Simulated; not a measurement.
# Preparing GaN (F-43m) as a host crystal

Before any defect goes in: GaN (F-43m) at rest, and how it screens a charge.

Calculated with an electronic-structure code; plane-wave PAW DFT, r2SCAN; relaxation of the host's cell and atoms; PAW set soft_1, in the first sound run; inputs show where later runs differ.

### 1. Set-up

Symmetry: F-43m, No. 216, cubic system. The conventional cell has a = 4.500 Å, b = 4.500 Å, c = 4.500 Å, α = 90.00°, β = 90.00°, γ = 90.00°. Ga has 4 N at 1.95 Å nearest. Nearest to N lie 4 Ga at 1.95 Å. Farther neighbours and most contacts between anions are not listed.

Structure file:

```
Ga N
1.0
     0.00000    2.25000    2.25000
     2.25000    0.00000    2.25000
     2.25000    2.25000    0.00000
Ga N
1 1
Direct
  0.00000 0.00000 0.00000
  0.25000 0.25000 0.25000
```

### 2. Host cell relaxation

Cell and atoms are relaxed together, until forces and stress fall under their thresholds.

cell/input.yaml reads:

```yaml
crystal:
  lattice:
    - [0.0, 2.25, 2.25]
    - [2.25, 0.0, 2.25]
    - [2.25, 2.25, 0.0]
  atoms:
    - { symbol: Ga, position: [0.0, 0.0, 0.0] }
    - { symbol: "N", position: [0.25, 0.25, 0.25] }
basis:
  ecutwfc: 500
  xc_grid: 2
hamiltonian:
  xc: r2scan
  pseudopotentials: { kind: paw, paw: { folder: soft_1 } }
kpoints:
  mp_grid: { grid: [11, 11, 11] }
scf:
  occupations: { method: fixed }
  max_iter: 100
relax:
  f_tol: 0.005
  max_steps: 60
  cell: {}
output:
  forces: true
  stress: true
checkpoint:
  write: "../cell.run"
  compress: false
  write_wavefunctions: false
  write_every: 100000
```

The run is started by

```
> dft run input.yaml --threads 32 --pin off --max-ram 84787MiB --backend cuda --events-out ev --progress --plain --runs-dir out --max-vram 78GiB
```

Numbers of over 12 decimals in the logs are rounded to 6 here.

Output:

```text
[... repeated set-up lines and file paths are left out, and long positions are rounded to six places ...]
Engine: dft, aarch64-unknown-linux-gnu
Pseudopotentials: kind: paw
Pseudopotential: Ga, paw, valence charge 13, recommended cutoff 500 eV (meta_gga), soft_1/Ga.paw
Pseudopotential: N, paw, valence charge 5, recommended cutoff 500 eV (meta_gga), soft_1/N.paw
Functional definition: r2SCAN
  parameter k0 = 0.174
  parameter k1 = 0.065
  parameter a1 = 4.9479
  exchange = r2scan_x(k0 = k0, k1 = k1, a1 = a1)
  correlation = r2scan_c
[...]
Crystal: 2 atoms, lattice volume = 22.781 Å³
Basis set: ecut = 500 eV, 561 PW (Γ), exchange–correlation on 48×48×48 points (8 copies of the dense FFT grid, shifted against one another)
Bands: 13, of which v1, the nominal top of the filled ones, is band 9 counted from 1 (8 counted from 0)
Symmetry: 24 space group operations
Space group: F-43m (ITA 216), of the structure as read, at distance tolerance 2.8e-5 Å
k-points: 56 of 1331 (time reversal used)
Non-local potential: Ga, projectors of the file, l = 0: 2, l = 1: 2, l = 2: 3, l = 3: 1
Non-local potential: N, projectors of the file, l = 0: 2, l = 1: 2, l = 2: 1
PAW form: soft (Blöchl's): semilocal exchange-correlation on the pseudo side does not see the compensation charge
PAW frozen core: Ga, regenerated for the run's functional (the file was generated under x = pbe(κ = 0.804, μ = 0.219515), c = pbe(β = 0.066725))
PAW frozen core: N, regenerated for the run's functional (the file was generated under x = pbe(κ = 0.804, μ = 0.219515), c = pbe(β = 0.066725))
PAW one-centre angular grid: Ga, 590 points (default); XC on 160 Gauss nodes
PAW one-centre angular grid: N, 302 points (default); XC on 160 Gauss nodes
Initial density: superposition of atomic densities (chi_scale 0.1, normalization cell, long waves kept (reshape's long-wave potential 0.00 eV rms))
Initial wavefunctions: pseudopotential atomic-orbital guess
[...]
Functional: x = r2scan, c = r2scan; τ floored in thin density (d = 2e-4 eV/Å³)
SCF iter   1: F=—  HF=-4176.850838 eV  |Δ(HF+E_count)|=         —  Δρ=1.16e-1  dr2=2.45e0  dr2_τ=2.85e-1  Hψ=3283
preconditioner: auto → none  [insulator: Δε(μ)=2.736 eV  Ē_g=20.232 eV  n_scr=8 (ndim 8)  ℏωp=33.0 eV  f_vac=0.000  ε∞_Penn≈3.7]
SCF iter   2: F=—  HF=-4176.406544 eV  |Δ(HF+E_count)|=   4.44e-1  Δρ=5.47e-2  dr2=3.29e-1  dr2_τ=9.39e-2  Hψ=1903
[...]
SCF iter   8: F=-4176.376178 eV  HF=-4176.376178 eV  |Δ(HF+E_count)|=   2.96e-8  Δρ=2.91e-6  dr2=1.42e-9  dr2_τ=2.10e-11  Hψ=2371
SCF 1 converged in 8 iterations: F = -4176.376178 eV  dr2 = 1.42e-9
  greatest PAW one-centre occupation: 0.994 electrons in one spin orbital (limit 2), on the Ga atom at site 0 (counted from 0), in its partial waves of l = 2
relax step   1: F+E_penalty+E_count = -4176.37617796 eV  Δ(F+E_penalty+E_count) = +0.000e0 eV  max|allowed force component| = 1.503e-17 eV/Å  Δτ_max = 0.0000 Å  P = -0.240 GPa  Ω = 22.781 Å³  (8 SCF iters, dr2 threshold 1.00e-7 eV, accepted)
[... the SCF cycles and remarks between the steps are left out from here to the last step ...]
relax step   2: F+E_penalty+E_count = -4176.37620703 eV  Δ(F+E_penalty+E_count) = -2.906e-5 eV  max|allowed force component| = 2.718e-17 eV/Å  Δτ_max = 0.0000 Å  P = -0.091 GPa  Ω = 22.764 Å³  energy of the carried Pulay correction = +1.138e-5 eV  (2 SCF iters, dr2 threshold 1.44e-7 eV, accepted)
relax step   3: F+E_penalty+E_count = -4176.37621717 eV  Δ(F+E_penalty+E_count) = -1.014e-5 eV  max|allowed force component| = 3.527e-17 eV/Å  Δτ_max = 0.0000 Å  P = -0.004 GPa  Ω = 22.754 Å³  energy of the carried Pulay correction = +1.833e-5 eV  (3 SCF iters, dr2 threshold 2.07e-8 eV, accepted)
[...]
iter 1 solved again at ethr=1.13e-8 eV; its pass at ethr=3.10e-3 eV (dr2=2.03e-6 eV) is discarded
SCF iter   1: F=—  HF=-4176.376189 eV  |Δ(HF+E_count)|=         —  Δρ=1.07e-5  dr2=1.35e-8  dr2_τ=3.57e-9  Hψ=5459
[...]
SCF iter   2: F=—  HF=-4176.376189 eV  |Δ(HF+E_count)|=   8.30e-9  Δρ=6.33e-6  dr2=3.30e-9  dr2_τ=3.81e-10  Hψ=1232
SCF iter   3: F=—  HF=-4176.376189 eV  |Δ(HF+E_count)|=   3.88e-9  Δρ=1.80e-6  dr2=8.24e-10  dr2_τ=1.18e-10  Hψ=1236
SCF iter   4: F=-4176.376189 eV  HF=-4176.376189 eV  |Δ(HF+E_count)|=  2.18e-10  Δρ=2.21e-7  dr2=1.02e-11  dr2_τ=1.31e-12  Hψ=4271
SCF 4 converged in 4 iterations: F = -4176.376189 eV  dr2 = 1.02e-11
relax step   4: F+E_penalty+E_count = -4176.37618948 eV  Δ(F+E_penalty+E_count) = +2.769e-5 eV  max|allowed force component| = 1.850e-17 eV/Å  Δτ_max = 0.0000 Å  P = -0.004 GPa  Ω = 22.754 Å³  stress off target by 4.20e-3 GPa  SCF on the basis re-selected at this cell (its energy is not comparable with the rows above)  (4 SCF iters)
basis re-selected at this cell: Δ(F+E_penalty+E_count) = +2.769e-5 eV, ΔP = -0.000 GPa vs the last step (what re-selecting the basis moved, of the pressure what is left beyond the Pulay correction that the steps carried, after the strain that the cell walked [...]
SCF converged after 4 iterations
Free energy (F): -4176.376189 eV
Harris-Foulkes:  -4176.376189 eV  (|F-HF|=9.09e-12)
Internal energy: -4176.376189 eV  (E = F + TS)
E sigma→0 (E₀):  -4176.376189 eV
Fermi energy:    9.449697 eV
--- Per-component energies (eV) ---
  E_band       = -15.183438
  E_kinetic    = 240.485313
  E_local      = -1412.518153  (includes V_loc(G=0)·N_el)
  E_nonlocal   = -53.044822
  E_hartree    = 897.212119
  E_xc         = -115.858196
  E_vxc        = -140.032313  (∫ρ·V_xc dr)
  E_paw        = -2141.426737  (= ΣΔE_a)
  E_vpaw       = -452.136538  (= ΣTr[D̂ρ^β])
  E_aug_tail   = 0.000016  (compensation charges beyond the density's cutoff)
  E_vtau       = 7.638777  (kinetic-family band-sum trace: ∫τ·v_τ [+ j·A + Jᵃ·Aᵃ] dr)
  E_ewald      = -1590.543099
  E_core_change = -0.682630  (= ΣΔE_core)
  E_smearing   = -0.000000  (= −TS)
  E_closure    = -0.000000  (closes the sum)
  Σ components = -4176.376189   (vs F -4176.376189, Δ=0.00e0)
--- Forces (eV/Å), atoms counted from 1 ---
  atom   1  Ga    -0.00000000     0.00000000     0.00000000
  atom   2  N     -0.00000000     0.00000000     0.00000000
  max |Σ_I F_I| component: 1.48e-16 eV/Å
--- Stress (GPa, compression-positive) ---
       -0.004197      -0.000000       0.000000
        0.000000      -0.004197       0.000000
        0.000000       0.000000      -0.004197
  P = ⅓ Tr σ = -0.0042 GPa (-0.042 kbar)
--- Band table (eV; the first three rows and the last of 56) ---
  k-point 0: bands = ["-7.3322", "-4.4326", "-4.4326", "-4.4326", [... 5 left out ...] "11.6181", "20.5163", "20.5163", "20.5163"]
  k-point 1: bands = ["-7.2401", "-4.4206", "-4.4206", "-4.3993", [... 5 left out ...] "12.3576", "20.0885", "20.6613", "20.6613"]
  [... further k-points left out ...]
--- Relaxed structure (3 steps of the walk, 3 accepted, 1 SCFs on fresh bases) ---
  F+E_penalty+E_count = -4176.37618948 eV   max|allowed force component| = 1.850e-17 eV/Å   (the final SCF, on the basis selected at the relaxed cell)
  cell:  # Å, volume = 22.7538 Å³
    - [0, 2.249097, 2.249097]
    - [2.249097, 0, 2.249097]
    - [2.249097, 2.249097, 0]
  atoms:
    - { symbol: Ga, position: [0, 0, 0] }
    - { symbol: N, position: [0.25, 0.25, 0.25] }
```

Elapsed: 3.5 s, on 1 × NVIDIA GB200 with 32 threads of Arm Neoverse V2, shared host; peak memory 1.1 GiB.

Little changed from the start: no atom moved by 0.005 Å and no cell edge by 0.1 %.

Numbers from this step:

```yaml
pressure: -0.004197 GPa
```

### 3. Dielectric tensors of the host

The response to a uniform electric field gives the electronic dielectric tensor.

This step: plane-wave PAW DFPT, PBEsol; dielectric tensors, Born charges and zone-centre modes of the host; PAW set soft_1.

eps/input.yaml reads:

```yaml
crystal:
  lattice:
    - [0.0, 2.2490969496, 2.2490969496]
    - [2.2490969496, 0.0, 2.2490969496]
    - [2.2490969496, 2.2490969496, 0.0]
  atoms:
    - { symbol: Ga, position: [0.0, 0.0, 0.0] }
    - { symbol: "N", position: [0.25, 0.25, 0.25] }
basis:
  ecutwfc: 420
hamiltonian:
  xc: pbesol
  pseudopotentials: { kind: paw, paw: { folder: soft_1 }, xc_functional: pbe }
kpoints:
  mp_grid: { grid: [9, 9, 9] }
scf:
  occupations: { method: fixed }
  max_iter: 100
phonons:
  method: dfpt
  dielectric: true
  rigid_motions: translations
```

Output:

```text
[...]
device memory: the entry about to start is reckoned to put 1.5 GiB on a device that reports 180.7 GiB free (of which the cap on the GPU budget leaves the run 78.0 GiB)
GPU FFT provider: cuFFT
GPU libraries: cuBLAS 13.8.1, cuFFT 12.4.0, cuSOLVER 12.3.2
GPU matrix products: emulated (plane waves: as basis.precision tells), large ones in fixed point in workspaces of 1.00 GiB
Crystal: 2 atoms, lattice volume = 22.754 Å³
Basis set: ecut = 420 eV, 459 PW (Γ), exchange–correlation on 48×48×48 points (8 copies of the dense FFT grid, shifted against one another)
Bands: 13, of which v1, the nominal top of the filled ones, is band 9 counted from 1 (8 counted from 0)
Symmetry: 24 space group operations
k-points: 125 of 729 (irreducible under 4 space group operations, time reversal used)
[...]
GPU buffer pool allocated for 13824 grid points (all kernels)
GPU transforms: local potential and band sums: pruned to the plane-wave sphere, on 24×24×24
[...]
SCF iter   1: F=—  HF=-4123.408776 eV  |Δ(HF+E_count)|=         —  Δρ=1.04e-1  dr2=2.08e0  Hψ=7531
[...]
SCF iter   8: F=-4122.838173 eV  HF=-4122.838173 eV  |Δ(HF+E_count)|=   3.59e-9  Δρ=5.95e-7  dr2=5.68e-11  Hψ=10511
SCF 1 converged in 8 iterations: F = -4122.838173 eV  dr2 = 5.68e-11
[...]
the response reads at least the filled bands of the reference SCF and the lowest empty band at each k-point, and that SCF's band table does not vouch for those bands. The notice of the band table in this run's record says why
NSCF: frozen V_eff on 1 k-points
[...]
DFPT response loops at Γ: preconditioner auto → none (the input reference at scf.mixing.eps_inf says where Resta's filter doesn't serve); β = 0.50; Broyden in place of MSR1
── the response to a field inside a basis, on 10×10×10 k-points: an SCF that follows is theirs, and a resumed run solves both again ──
Bands: 10, of which v1, the nominal top of the filled ones, is band 9 counted from 1 (8 counted from 0)
k-points: 110 of 1000 (irreducible under 6 space group operations, time reversal used)
[...]
Eigensolver: Dense (110 Hₖ)
SCF iter   1: F=—  HF=-4122.839460 eV  |Δ(HF+E_count)|=         —  Δρ=3.97e-4  dr2=8.67e-6
[...]
SCF iter   4: F=-4122.839461 eV  HF=-4122.839461 eV  |Δ(HF+E_count)|=   9.26e-7  Δρ=1.64e-5  dr2=4.27e-8
SCF 1 converged in 4 iterations: F = -4122.839461 eV  dr2 = 4.27e-8
[...]
WARN: field response: ε∞ stands inside a basis, on 10×10×10 points; [...]
SCF converged after 8 iterations
Free energy (F): -4122.838173 eV
[...]
Internal energy: -4122.838173 eV  (E = F + TS)
E sigma→0 (E₀):  -4122.838173 eV
Fermi energy:    9.587062 eV
[...]
--- Band table (eV; the first three rows and the last of 125) ---
[...]
[... further k-points left out ...]
--- Phonons (Γ-DFPT): 2 representative perturbations + reference, on 125 of 729 k-points (Σ response iterations 11) ---
  k mesh reduced under 4 symmetry operations, with k and −k counted as one. Each operation leaves every solved perturbation unchanged. A smaller set is not considered because the run solves the response to a homogeneous field
  ASR residual: 2.547e-4 → 0.000e0 eV/Å²; symmetrization residual: 4.157e-8 eV/Å²
  ASR residual per site (eV/Å²): 2.55e-4 1.61e-4
  Γ frequencies (cm⁻¹): 0.00 0.00 0.00 536.12 536.12 536.12
  ε∞ (high-frequency dielectric tensor):
        6.002980     0.000000    -0.000000
        0.000000     6.002980     0.000000
       -0.000000     0.000000     6.002980
  ε⁰ (static dielectric tensor: ions relaxed, cell fixed):
       10.559927    -0.000000     0.000000
       -0.000000    10.559927     0.000000
        0.000000     0.000000    10.559927
  ε⁰ − ε∞ (ionic part):
        4.556946    -0.000000     0.000000
       -0.000000     4.556946     0.000000
        0.000000     0.000000     4.556946
  softest optical mode at Γ: 536.12 cm⁻¹; the repairs (sum rule, projections) moved no ω² at Γ by more than (1.77 cm⁻¹)²
  Born effective charges Z* (e; rows j = field, columns β = displacement):
    site 0:
         2.65786   -0.00000    0.00000
        -0.00000    2.65786    0.00000
         0.00000    0.00000    2.65786
    site 1:
        -2.65786    0.00000   -0.00000
         0.00000   -2.65786   -0.00000
        -0.00000   -0.00000   -2.65786
  Z* charge neutrality: 3.398e-5 e pre-enforcement
  solved inside a basis spanned on kpoints, on 10×10×10 k-points, its susceptibility summed on 14×14×14: ε∞ is read to err by 1.8e-2, Z* by 1.4e-2 e (field_mesh: kpoints solves on kpoints); Z* is corrected for what the basis lacks
  optical modes at Γ without the LO–TO term, one row a degenerate level:
      ω (cm⁻¹)  modes    IR ((D/Å)²/amu)
        536.12      3            41.9187
  optical modes at Γ + LO–TO along q̂ = [1.0000, 0.0000, 0.0000]:
      ω (cm⁻¹)  modes    IR ((D/Å)²/amu)
        536.12      2            27.9458
        711.06      1            13.9729
  optical modes at Γ + LO–TO along q̂ = [0.0000, 1.0000, 0.0000]:
      ω (cm⁻¹)  modes    IR ((D/Å)²/amu)
        536.12      2            27.9458
        711.06      1            13.9729
  optical modes at Γ + LO–TO along q̂ = [0.0000, 0.0000, 1.0000]:
      ω (cm⁻¹)  modes    IR ((D/Å)²/amu)
        536.12      2            27.9458
        711.06      1            13.9729
```

The job ended after 8.7 s (1 × NVIDIA GB200 with 32 threads; peak memory 1.4 GiB).

Reading the cycles: dr2 is the Hartree energy of the density residual (eV), the measure of convergence; HF is the Harris–Foulkes estimate of the energy, which meets the free energy F at convergence.

Electronic dielectric tensor:

```
6.00 0.00 0.00
0.00 6.00 0.00
0.00 0.00 6.00
```

Static dielectric tensor:

```
10.56  0.00  0.00
 0.00 10.56  0.00
 0.00  0.00 10.56
```

The electronic dielectric tensor is isotropic, 6.00. The static dielectric tensor is isotropic, 10.56.

### 4. Host on a dense mesh

This step: plane-wave PAW DFT, r2SCAN; single point of the defect-free host, a test of the k-point sampling; PAW set soft_1.

dense/input.yaml reads:

```yaml
crystal:
  lattice:
    - [0.0, 2.2490969496, 2.2490969496]
    - [2.2490969496, 0.0, 2.2490969496]
    - [2.2490969496, 2.2490969496, 0.0]
  atoms:
    - { symbol: Ga, position: [0.0, 0.0, 0.0] }
    - { symbol: "N", position: [0.25, 0.25, 0.25] }
basis:
  ecutwfc: 500
  xc_grid: 2
hamiltonian:
  xc: r2scan
  pseudopotentials: { kind: paw, paw: { folder: soft_1 } }
kpoints:
  mp_grid: { grid: [11, 11, 11] }
scf:
  occupations: { method: fermi_dirac, width: 0.01 }
  max_iter: 100
  lower_state_search: "off"
checkpoint:
  write: "../dense.run"
  compress: false
  write_wavefunctions: false
  write_every: 100000
```

Output:

```text
[...]
GPU FFT provider: cuFFT
GPU libraries: cuBLAS 13.8.1, cuFFT 12.4.0, cuSOLVER 12.3.2
[...]
Crystal: 2 atoms, lattice volume = 22.754 Å³
Basis set: ecut = 500 eV, 561 PW (Γ), exchange–correlation on 48×48×48 points (8 copies of the dense FFT grid, shifted against one another)
Bands: 13, of which v1, the nominal top of the filled ones, is band 9 counted from 1 (8 counted from 0)
Symmetry: 24 space group operations
[...]
k-points: 56 of 1331 (time reversal used)
[...]
GPU buffer pool allocated for 13824 grid points (all kernels)
[...]
SCF iter   1: F=-4175.490174 eV  HF=-4176.851803 eV  |Δ(HF+E_count)|=         —  Δρ=1.16e-1  dr2=2.46e0  dr2_τ=2.86e-1  Hψ=3915
[...]
SCF iter   8: F=-4176.376189 eV  HF=-4176.376189 eV  |Δ(HF+E_count)|=   3.16e-8  Δρ=2.79e-6  dr2=1.26e-9  dr2_τ=1.79e-11  Hψ=1502
SCF 1 converged in 8 iterations: F = -4176.376189 eV  dr2 = 1.26e-9
[...]
SCF converged after 8 iterations
Free energy (F): -4176.376189 eV
[...]
Internal energy: -4176.376189 eV  (E = F + TS)
E sigma→0 (E₀):  -4176.376189 eV
Fermi energy:    10.539345 eV
[...]
```

The job ended after 2.3 s (1 × NVIDIA GB200 with 32 threads; peak memory 1.1 GiB).

(Part 1 of 2 ends here.)

[Logs are printed without paths, hosts, clocks, repeated set-up lines and the standing remarks that a program may print on its own settings, such as how far it seeks lower states.]

[Hosts, paths, dates, database ids (printed as entryN), source tags and the programs' standing remarks are cut or masked in the printed files.]

[Runs of the host that timed out are not shown.]

[For some hosts the program warned that the k-mesh of the response run may be too coarse for force constants and the static dielectric constant; such warnings are not always shown.]
